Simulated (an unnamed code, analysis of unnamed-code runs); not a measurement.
## V_O (F centre) in MgO (Fm-3m): configuration coordinates and capture (+1/0)

How strongly does a change of charge at V_O (F centre) couple to the lattice of MgO (Fm-3m)? We take a cell of 64 host atoms with 1 O taken out, with the states relaxed beforehand.

Program: the unnamed code. Level of theory: plane-wave PAW DFT, PBEsol; two charge states of a defect supercell on the line between their minima, with what follows for optical transitions and capture. Results are calculated unless marked as measured.

## Step 1: The starting structure

The cell holds 63 atoms: 32 Mg and 31 O. Cell: a = 8.429 Å, b = 8.429 Å, c = 8.429 Å, α = 90.0°, β = 90.0°, γ = 90.0°. It derives from MgO (space group Fm-3m). Nearest the centre at fractional (0.250, 0.500, 0.500): Mg56 at 2.13 Å, Mg12 at 2.13 Å, Mg27 at 2.13 Å, Mg19 at 2.14 Å, Mg28 at 2.14 Å, Mg25 at 2.14 Å, O45 at 2.98 Å, O60 at 2.98 Å.

Known beforehand: the electronic dielectric constant, 3.25, and the static one, 10.37, from a response run on this crystal (DFPT, PBEsol) at that run's own cell.

The cell's shortest repeat is 8.4 Å.

Found beforehand by place-levels on the two relaxed states: the level (+1/0) lies 2.34 eV above the valence top of a gap of 4.61 eV (PBEsol).

## Step 2: Charge 0 at its own minimum

This point is the zero of the line: the relaxed structure of the state that holds the electron.

Input file cc1.q0.l0/input.yaml:

```yaml
crystal:
  lattice:
    - [8.4288076, 0.0, 0.0]
    - [0.0, 8.4288076, 0.0]
    - [0.0, 0.0, 8.4288076]
  atoms:
    - { symbol: Mg, position: [-0.00069506899, 0.0004289823, -0.00036037479] }
    - { symbol: Mg, position: [-0.00061293738, 0.25045304456, 0.24966447577] }
    - { symbol: Mg, position: [0.24936267142, 0.00042954702, 0.24902321975] }
    - { symbol: Mg, position: [0.24936312468, 0.24981462783, -0.00036069606] }
    - { symbol: O, position: [-0.0005141325, 0.00042904746, 0.24976308697] }
    - { symbol: O, position: [-0.00051092137, 0.25055458539, -0.00036230447] }
    - { symbol: O, position: [0.24936366815, 0.00042945736, -0.00036347697] }
    - { symbol: O, position: [0.24936322895, 0.25022287043, 0.24943420704] }
    - { symbol: Mg, position: [-0.00125275059, 0.00042877581, 0.49963780296] }
    - { symbol: Mg, position: [-0.00061311541, 0.25045402604, 0.74961276104] }
    - { symbol: Mg, position: [0.24936185602, 0.00043050242, 0.7502516986] }
    - { symbol: Mg, position: [0.24936085194, 0.24748564395, 0.49963815816] }
    - { symbol: O, position: [-0.00051168813, 0.00043123716, 0.74951203236] }
    - { symbol: O, position: [-0.00083865972, 0.25022717972, 0.49963641664] }
    - { symbol: O, position: [0.24936138687, 0.00042801754, 0.49963451901] }
    - { symbol: O, position: [0.24936508365, 0.25022598242, 0.74984200346] }
    - { symbol: Mg, position: [-0.00125225964, 0.50042906184, -0.00036042188] }
    - { symbol: Mg, position: [-0.00061227335, 0.75040491463, 0.24966408272] }
    - { symbol: Mg, position: [0.24936212208, 0.50042744213, 0.24670014473] }
    - { symbol: Mg, position: [0.24936253416, 0.75104339271, -0.00035986082] }
    - { symbol: O, position: [-0.00084751178, 0.50042899269, 0.2494303202] }
    - { symbol: O, position: [-0.00051287474, 0.75030424941, -0.00036398298] }
    - { symbol: O, position: [0.2493627541, 0.5004309195, -0.00035990806] }
    - { symbol: O, position: [0.24936091438, 0.75063397202, 0.24943060239] }
    - { symbol: Mg, position: [-0.00357905082, 0.50043489233, 0.4996334748] }
    - { symbol: Mg, position: [-0.00061268348, 0.75040609319, 0.74961219229] }
    - { symbol: Mg, position: [0.24936127229, 0.50042743377, 0.75258540016] }
    - { symbol: Mg, position: [0.24936338653, 0.753371273, 0.49963363824] }
    - { symbol: O, position: [-0.00083823432, 0.50043014788, 0.74983884763] }
    - { symbol: O, position: [-0.00084655141, 0.75063504302, 0.49963753955] }
    - { symbol: O, position: [0.2493623853, 0.75063446592, 0.74984120586] }
    - { symbol: Mg, position: [0.49941937002, 0.00042795458, -0.00036197864] }
    - { symbol: Mg, position: [0.49933679883, 0.25045351044, 0.24966253987] }
    - { symbol: Mg, position: [0.74936063388, 0.00042897454, 0.2495823429] }
    - { symbol: Mg, position: [0.74936315959, 0.25037237651, -0.00036039303] }
    - { symbol: O, position: [0.49923722245, 0.00042640294, 0.24976322074] }
    - { symbol: O, position: [0.49923794231, 0.25055348277, -0.00036202114] }
    - { symbol: O, position: [0.74936141024, 0.00042748724, -0.00036148807] }
    - { symbol: O, position: [0.74936123437, 0.2505537191, 0.24976351365] }
    - { symbol: Mg, position: [0.49997650955, 0.00042719161, 0.49963876171] }
    - { symbol: Mg, position: [0.49933817662, 0.25045400434, 0.74961373837] }
    - { symbol: Mg, position: [0.74936206975, 0.00042996217, 0.74969503901] }
    - { symbol: Mg, position: [0.74936169746, 0.24981622418, 0.49963792298] }
    - { symbol: O, position: [0.49923690916, 0.00042880525, 0.74951199167] }
    - { symbol: O, position: [0.49956221508, 0.25022645401, 0.49963604842] }
    - { symbol: O, position: [0.74936123981, 0.00043238451, 0.49963715755] }
    - { symbol: O, position: [0.74936089492, 0.25055566759, 0.74951110465] }
    - { symbol: Mg, position: [0.49997726103, 0.50042767773, -0.00036129027] }
    - { symbol: Mg, position: [0.49933600391, 0.75040282323, 0.24966286838] }
    - { symbol: Mg, position: [0.74936113556, 0.50042901292, 0.24902352172] }
    - { symbol: Mg, position: [0.74936242648, 0.75048529546, -0.00035940622] }
    - { symbol: O, position: [0.49957046174, 0.50042862854, 0.24943070049] }
    - { symbol: O, position: [0.4992385636, 0.75030284605, -0.00036318919] }
    - { symbol: O, position: [0.74936182433, 0.50042926814, -0.0003647298] }
    - { symbol: O, position: [0.74936299438, 0.75030471229, 0.24976285113] }
    - { symbol: Mg, position: [0.50230415038, 0.50043455534, 0.49963318161] }
    - { symbol: Mg, position: [0.49933781094, 0.75040397433, 0.74961197043] }
    - { symbol: Mg, position: [0.74936261017, 0.50043020562, 0.75025095678] }
    - { symbol: Mg, position: [0.74936210198, 0.75104589423, 0.49963699244] }
    - { symbol: O, position: [0.49956152476, 0.50042973911, 0.74983856186] }
    - { symbol: O, position: [0.49957320275, 0.75063610722, 0.49963688522] }
    - { symbol: O, position: [0.7493620144, 0.50042802214, 0.49963798822] }
    - { symbol: O, position: [0.7493633123, 0.75030434108, 0.74951239275] }
  host:
    repeats: [2, 2, 2]
    atoms:
      - { symbol: Mg, position: [0.0, 0.0, 0.0] }
      - { symbol: Mg, position: [0.0, 0.5, 0.5] }
      # ... 6 more atoms of the perfect host
basis:
  ecutwfc: 420
  xc_grid: 2
hamiltonian:
  xc: pbesol
kpoints:
  mp_grid: { grid: [1, 1, 1] }
scf:
  occupations: { method: fermi_dirac, width: 0.01 }
  max_iter: 60
output:
  forces: true
  charged_corrections:
    epsilon: 3.25
    static_epsilon: 10.37
    defect_position: [0.25, 0.5, 0.5]
  eigenvalues: true
checkpoint:
  read: "../q0.relax_smeared.run"
  write: "../cc1.q0.l0.run"
  compress: false
  write_wavefunctions: false
  write_every: 100000
```

Started as:

```sh
> dft run input.yaml --threads 4 --pin off --max-ram 7536MiB --backend cpu --events-out ev --progress --plain --runs-dir out
```

Numbers of over 12 decimals in the logs are rounded to 6 here.

Output:

```text
[... repeated set-up lines and file paths are left out, and long positions are rounded to six places ...]
Warning: the atoms were moved onto the symmetric positions of the space group found under crystal.symmetry.tolerance 1.0e-5 (fractional; [...]
Warning: checkpoint.read: the run can stay near the saved state's solution: 54 site(s) moved relative to the saved geometry (max |Δs| = 6.364e-6 fractional); [...]
Engine: dft, x86_64-unknown-linux-gnu
Pseudopotentials: kind: paw
Pseudopotential: Mg, paw, valence charge 10, recommended cutoff 420 eV (normal), Mg.paw
Pseudopotential: O, paw, valence charge 6, recommended cutoff 420 eV (normal), O.paw
Functional definition: PBEsol
  exchange = pbesol_x
  correlation = pbesol_c
Crystal: 63 atoms, lattice volume = 598.823 Å³
Basis set: ecut = 420 eV, 11753 PW (Γ), exchange–correlation on 120×120×120 points (8 copies of the dense FFT grid, shifted against one another)
Bands: 316, of which v1, the nominal top of the filled ones, is band 253 counted from 1 (252 counted from 0)
Symmetry: 48 space group operations
Space group: Pm-3m (ITA 221), of the structure as read, at distance tolerance 8.4e-5 Å
k-points: 1
Non-local potential: Mg, projectors of the file, l = 0: 3, l = 1: 2, l = 2: 1
Non-local potential: O, projectors of the file, l = 0: 2, l = 1: 2, l = 2: 1
PAW form: soft (Blöchl's): semilocal exchange-correlation on the pseudo side does not see the compensation charge
PAW frozen core: Mg, regenerated for the run's functional, and the local potential with it (the file was generated under x = pbe(κ = 0.804, μ = 0.219515), c = pbe(β = 0.066725))
PAW frozen core: O, regenerated for the run's functional, and the local potential with it (the file was generated under x = pbe(κ = 0.804, μ = 0.219515), c = pbe(β = 0.066725))
PAW one-centre angular grid: Mg, 110 points (default); XC on 64 Gauss nodes
PAW one-centre angular grid: O, 110 points (default); XC on 64 Gauss nodes
Initial density: read from a saved state, or passed on in memory by an earlier SCF of this step, an earlier step, the calling program or the single point that the run made first, carried with its atoms to this geometry
Initial wavefunctions: pseudopotential atomic-orbital guess
Functional: x = pbesol(κ = 0.804, μ = 0.123457), c = pbesol(β = 0.046)
iter 1 solved again at ethr=2.10e-8 eV; its pass at ethr=3.10e-3 eV (dr2=1.06e-4 eV) is discarded
SCF iter   1: F=—  HF=-78662.620488 eV  |F-HF|=—  |Δ(HF+E_count)|=         —  Δρ=1.69e-5  dr2=4.03e-7  ethr=2.10e-8  ⟨swp⟩=5.0  Hψ=2245  notcnv=0
preconditioner: auto → Resta (q_TF=auto, 2.653 Å⁻¹)  ε∞=3.4  [insulator: Δε(μ)=2.829 eV  Ē_g=15.539 eV  σ=0.010 eV  W_gap=1.00  n_scr=178 (ndim 8)  ℏωp=24.0 eV  f_vac=0.000  D(μ)=0.00/eV (n_scr^D=0)  ε∞_Penn≈3.4]
SCF iter   2: F=—  HF=-78662.611419 eV  |F-HF|=—  |Δ(HF+E_count)|=   9.07e-3  Δρ=5.29e-6  dr2=4.18e-8  ethr=1.98e-11  ⟨swp⟩=8.0  Hψ=1809  notcnv=0
SCF iter   3: F=-78662.611419 eV  HF=-78662.611419 eV  |F-HF|=1.14e-8  |Δ(HF+E_count)|=   5.75e-9  Δρ=3.11e-6  dr2=1.34e-8  ethr=8.25e-12  ⟨swp⟩=2.0  Hψ=888  notcnv=0
SCF 1 converged in 3 iterations: F = -78662.611419 eV  dr2 = 1.34e-8
  greatest PAW one-centre occupation: 1.000 electrons in one spin orbital (limit 2), on the Mg atom at site 42 (counted from 0), in its partial waves of l = 0
SCF converged after 3 iterations
Free energy (F): -78662.611419 eV
Harris-Foulkes:  -78662.611419 eV  (|F-HF|=1.14e-8)
Internal energy: -78662.611419 eV  (E = F + TS)
E sigma→0 (E₀):  -78662.611419 eV
Fermi energy:    11.586517 eV
--- Per-component energies (eV) ---
  E_band       = -9425.115013
  E_kinetic    = 7982.115320
  E_local      = -51628.277641  (includes V_loc(G=0)·N_el)
  E_nonlocal   = 4552.918043
  E_hartree    = 17891.044109
  E_xc         = -3250.510146
  E_vxc        = -4188.600485  (∫ρ·V_xc dr)
  E_paw        = -13706.659875  (= ΣΔE_a)
  E_vpaw       = -1925.452533  (= ΣTr[D̂ρ^β])
  E_aug_tail   = 0.077955  (compensation charges beyond the density's cutoff)
  E_ewald      = -40506.296703
  E_core_change = 2.977518  (= ΣΔE_core)
  E_smearing   = -0.000000  (= −TS)
  E_closure    = -0.000000  (closes the sum)
  Σ components = -78662.611419   (vs F -78662.611419, Δ=0.00e0)
--- Forces (eV/Å), atoms counted from 1 ---
  atom   1  Mg     0.00021528     0.00000000    -0.00000000
  atom   2  Mg    -0.00004583    -0.00004583    -0.00004583
  [... 9 atoms left out ...]
  atom  12  Mg     0.00000000     0.00090599     0.00000000
  [... 3 atoms left out ...]
  atom  16  O      0.00000000    -0.00075680     0.00075680
  [... 2 atoms left out ...]
  atom  19  Mg    -0.00000000    -0.00000000     0.00090599
  [... 5 atoms left out ...]
  atom  25  Mg     0.00090599     0.00000000     0.00000000
  [... 1 atom left out ...]
  atom  27  Mg    -0.00000000    -0.00000000    -0.00090599
  atom  28  Mg    -0.00000000    -0.00090599    -0.00000000
  [... 16 atoms left out ...]
  atom  45  O      0.00075680    -0.00075680     0.00000000
  [... 6 atoms left out ...]
  atom  52  O      0.00075680     0.00000000    -0.00075680
  [... 3 atoms left out ...]
  atom  56  Mg    -0.00090599     0.00000000    -0.00000000
  [... 3 atoms left out ...]
  atom  60  O      0.00075680     0.00000000     0.00075680
  [... 3 atoms left out ...]
  max |Σ_I F_I| component: 8.17e-19 eV/Å
--- Band table (eV) ---
  k-point 0: bands = ["-64.0425", "-64.0400", "-64.0400", "-64.0400", [... 308 left out ...] "19.8329", "19.8329", "19.9291", "19.9850"]
```

Wall time 4.4 s (4 threads of AMD EPYC 7B13 (Zen 3), shared host); peak memory 0.88 GiB; 15 s of CPU time.

## Step 3: Points between and beyond the minima

The two minima differ in many coordinates; the straight line between them reduces these to one, along which both energy curves can be drawn. Points beyond both ends test how harmonic the wells are.

Structures on the straight line R(λ) = R₀ + λ (R₁ − R₀), with the centre of mass held: λ = 0 is the minimum of charge 0, λ = 1 that of charge +1. Each run starts from a saved state.

One of them, charge +1, moment 1, at λ = -0.5:

The input cc1.qp1_M1.lm0.5/input.yaml repeats cc1.q0.l0/input.yaml but for the atoms, which stand at λ = -0.5, and these sections:

```yaml
total_charge: 1
magnetization:
  spin_polarized: true
  initial_magnetization: 1
  spin_locking: { lock_magnetization: hard }
output:
  forces: true
  charged_corrections:
    epsilon: 3.25
    static_epsilon: 10.37
    defect_position: [0.25, 0.5, 0.5]
checkpoint:
  read: "../qp1_M1.relax_smeared.run"
  write: "../cc1.qp1_M1.lm0.5.run"
  compress: false
  write_wavefunctions: false
  write_every: 100000
```

Output:

```text
[...]
Warning: at least one further symmetry operation maps every atom of the structure, as the run holds it, onto an atom to within 2.02e-5 (fractional), and is not used: no operation is sought that the atoms, as the run holds them, miss by more than 2.00e-5, [...]
[...]
E_corr1          = +0.745722  (monopole, q²α_M/2εL)
  F Makov-Payne    = n/a  (the rows are of the electrons' constant alone; dft place-levels tells what screens the charge)
  no potential alignment in this run, which stands beside a crystal: run the host's input off dft write-host-input, and read the two finished runs by dft place-levels (neither reads a slab, a wire or a sheet, whose cell leaves a vacuum)
--- Band table (eV) ---
[...]
[key lines of the parts left out:]
SCF converged after 9 iterations
Magnetization: 1.0000 μB (253.0000 up, 252.0000 down)
Free energy (F): -78672.008486 eV
Fermi energy:    8.830897 (↑ 10.611521, ↓ 8.709470) eV
```

Elapsed: 11 s, on 4 threads; peak memory 1.4 GiB; 39 s of CPU time.

One of them, charge 0, at λ = -0.5:

The input cc1.q0.lm0.5/input.yaml has the atoms of cc1.qp1_M1.lm0.5/input.yaml; these sections differ:

```yaml
checkpoint:
  read: "../q0.relax_smeared.run"
  write: "../cc1.q0.lm0.5.run"
  compress: false
  write_wavefunctions: false
  write_every: 100000
```

Left out against it: total_charge and magnetization.

Output:

```text
[...]
Crystal: 63 atoms, lattice volume = 598.823 Å³
Basis set: ecut = 420 eV, 11753 PW (Γ), exchange–correlation on 120×120×120 points (8 copies of the dense FFT grid, shifted against one another)
Bands: 316, of which v1, the nominal top of the filled ones, is band 253 counted from 1 (252 counted from 0)
Symmetry: 4 space group operations
[...]
k-points: 1
[...]
atom  28  Mg     0.00000000     0.59673238     0.00030868
  [... 16 atoms left out ...]
  atom  45  O     -0.25247626     0.25262604     0.00006187
  [... 6 atoms left out ...]
  atom  52  O     -0.25344875     0.00011717     0.25305277
  [... 3 atoms left out ...]
  atom  56  Mg     0.59657032    -0.00060373     0.00060373
  [... 3 atoms left out ...]
  atom  60  O     -0.25247626    -0.00006187    -0.25262604
  [... 3 atoms left out ...]
  max |Σ_I F_I| component: 3.92e-6 eV/Å
--- Band table (eV) ---
[...]
[key lines of the parts left out:]
SCF converged after 7 iterations
Free energy (F): -78662.507522 eV
Fermi energy:    11.370240 eV
```

Elapsed: 5 s, on 4 threads; peak memory 0.89 GiB.

All points, each state counted from its own lowest energy (eV):

```csv
λ,Q (amu½ Å),"charge +1, moment 1",charge 0
-0.5,-0.513,1.0322,0.1039
-0.25,-0.256,0.7175,0.0256
0,0.000,0.4595,0.0000
0.25,0.256,0.2586,0.0254
0.5,0.513,0.1150,0.1000
0.75,0.769,0.0287,0.2216
1,1.025,0.0000,0.3882
1.25,1.282,0.0288,0.5978
1.5,1.538,0.1149,0.8486
```

The 18 points took 2.1 min together, 5.9 s each at the median.

On a common scale the upper curve is charge +1 with an electron at the conduction bottom, so its minimum is set 2.27 eV (gap less level) over that of charge 0.

## Step 4: Configuration-coordinate diagram

Each curve is fitted by a parabola E = ½ Ω² Q² through its own minimum; ħΩ is the phonon energy of the one effective mode and S = relaxation energy / ħΩ its Huang–Rhys factor.

ΔQ = 1.025 amu½ Å, ΔR = 0.220 Å, so the mode's mass is 21.8 amu.

```csv
state,ħΩ (meV),relaxation energy (eV),S,largest miss of the parabola (meV)
"charge +1, moment 1",60.4,0.460,7.61,0.6
charge 0,55.0,0.388,7.05,8.7
```

Move from the lower to the upper state's minimum by atom:

```csv
atom,x (Å),y (Å),z (Å),size
Mg19,0.0000,0.0000,-0.0740,0.0740
Mg56,0.0740,0.0000,0.0000,0.0740
Mg25,-0.0740,0.0000,0.0000,0.0740
Mg28,0.0000,0.0740,0.0000,0.0740
Mg12,0.0000,-0.0740,0.0000,0.0740
Mg27,0.0000,0.0000,0.0740,0.0740
O61,-0.0240,-0.0240,0.0000,0.0339
O21,0.0240,0.0000,0.0240,0.0339
O52,-0.0240,0.0000,0.0240,0.0339
O30,0.0240,-0.0240,0.0000,0.0339
O24,0.0000,-0.0240,0.0240,0.0339
O8,0.0000,0.0240,0.0240,0.0339
```

## Step 5: Vertical changes of charge, corrected

In an optical transition the ions can't follow, so only the electrons screen the change of charge; place-levels corrects the end points with that in mind.

Input file cc1.vertical.yaml:

```yaml
host:
  run: host.point.run
states: [qp1_M1.point.run, q0.point.run]
geometry_from:
  qp1_M1.point.run: qp1_M1.relax_smeared.run
  q0.point.run: q0.relax_smeared.run
  cc1.qp1_M1.l1.run: qp1_M1.relax_smeared.run
  cc1.q0.l0.run: q0.relax_smeared.run
chemical_potentials:
  O:
    energy: -558.282649
    dataset: "<sha256 of the dataset>"
epsilon: 3.25
static_epsilon: 10.37
vertical:
  - { from: cc1.qp1_M1.l1.run, to: cc1.q0.l1.run, alignment: { sites: { defect_position: [0.25, 0.5, 0.5] } } }
  - { from: cc1.q0.l0.run, to: cc1.qp1_M1.l0.run, alignment: { sites: { defect_position: [0.25, 0.5, 0.5] } } }
```

Started as:

```sh
> dft place-levels cc1.vertical.yaml -- --threads 4 --pin off --max-ram 7536MiB
```

Output:

```text
[...]
(+1/0) 2.339 eV above the valence edge, 2.268 eV under the conduction edge
formation energy of charge +1: +4.025 eV with the Fermi level at the valence edge
formation energy of charge 0: +6.364 eV with the Fermi level at the valence edge
vertical +1 to 0: -1.439 eV against the conduction edge, +3.168 eV against the valence edge
  from vertical[0].from (cc1.qp1_M1.l1.run) to vertical[0].to (cc1.q0.l1.run): correction +0.364 eV (with +0.000 eV of the moments' energy among images, +0.000 omitted), at epsilon 3.25, the first's at 10.37; [...]
  one-particle level at charge +1: +2.603 eV over the valence edge, correction -0.279 eV
  of that level: its mesh has one k-point along a cell vector, or a list of points, so that it can be tenths of an eV off: output.eigenstates.nscf_kmesh removes part of the error, and two divisions an axis in kpoints.mp_grid remove most of it
  one-particle level at charge 0: +3.878 eV over the valence edge, correction +1.006 eV
[...]
vertical 0 to +1: +3.206 eV against the conduction edge, -1.401 eV against the valence edge
[...]
charge 0: +0.000 eV for its dipole among its images, +0.000 omitted
  of states[0] (qp1_M1.point.run): how wide its charge is, is not read beside other atoms or cores, and a band state would take no correction. [...]
  of states[1] (q0.point.run): its only k-point is the zone centre, where a defect's energies can be off by tenths of an eV or more: see "From the zone centre to a mesh" in the quickstart
  of vertical[0].from (cc1.qp1_M1.l1.run): its only k-point is the zone centre, where a defect's energies can be off by tenths of an eV or more: see "From the zone centre to a mesh" in the quickstart; stability_check_not_made
  of vertical[0].to (cc1.q0.l1.run): its only k-point is the zone centre, where a defect's energies can be off by tenths of an eV or more: see "From the zone centre to a mesh" in the quickstart; [...]
  of vertical[1].from (cc1.q0.l0.run): its only k-point is the zone centre, where a defect's energies can be off by tenths of an eV or more: see "From the zone centre to a mesh" in the quickstart
  of vertical[1].to (cc1.qp1_M1.l0.run): its only k-point is the zone centre, where a defect's energies can be off by tenths of an eV or more: see "From the zone centre to a mesh" in the quickstart
```

It took 0.34 s on 4 threads.

Vertical changes of charge, corrected (eV). The first two columns give the cost with the electron taken from or given to that edge; the vertical level is the first column, with its sign turned where an electron leaves. One-particle levels count from the valence top, with their correction in brackets; a star marks one that the program finds not clear of the host's bands.

```csv
charges,"cost, electron at the valence top","cost, electron at the conduction bottom",correction,"one-particle level, first charge",second charge
+1 to 0,3.17,-1.44,0.36,2.60 (-0.28),3.88 (+1.01)
0 to +1,-1.40,3.21,0.56,2.28 (+0.12),0.70 (-1.23)
```

(Part 1 of 2 ends here.)

[Logs are printed without paths, hosts, clocks, repeated set-up lines and the standing remarks that a program may print on its own settings, such as how far it seeks lower states.]

[Hosts, paths, dates, database ids (printed as entryN), source tags and the programs' standing remarks are cut or masked in the printed files.]

[For some hosts the program warned that the k-mesh of the response run may be too coarse for force constants and the static dielectric constant; such warnings are not shown here.]
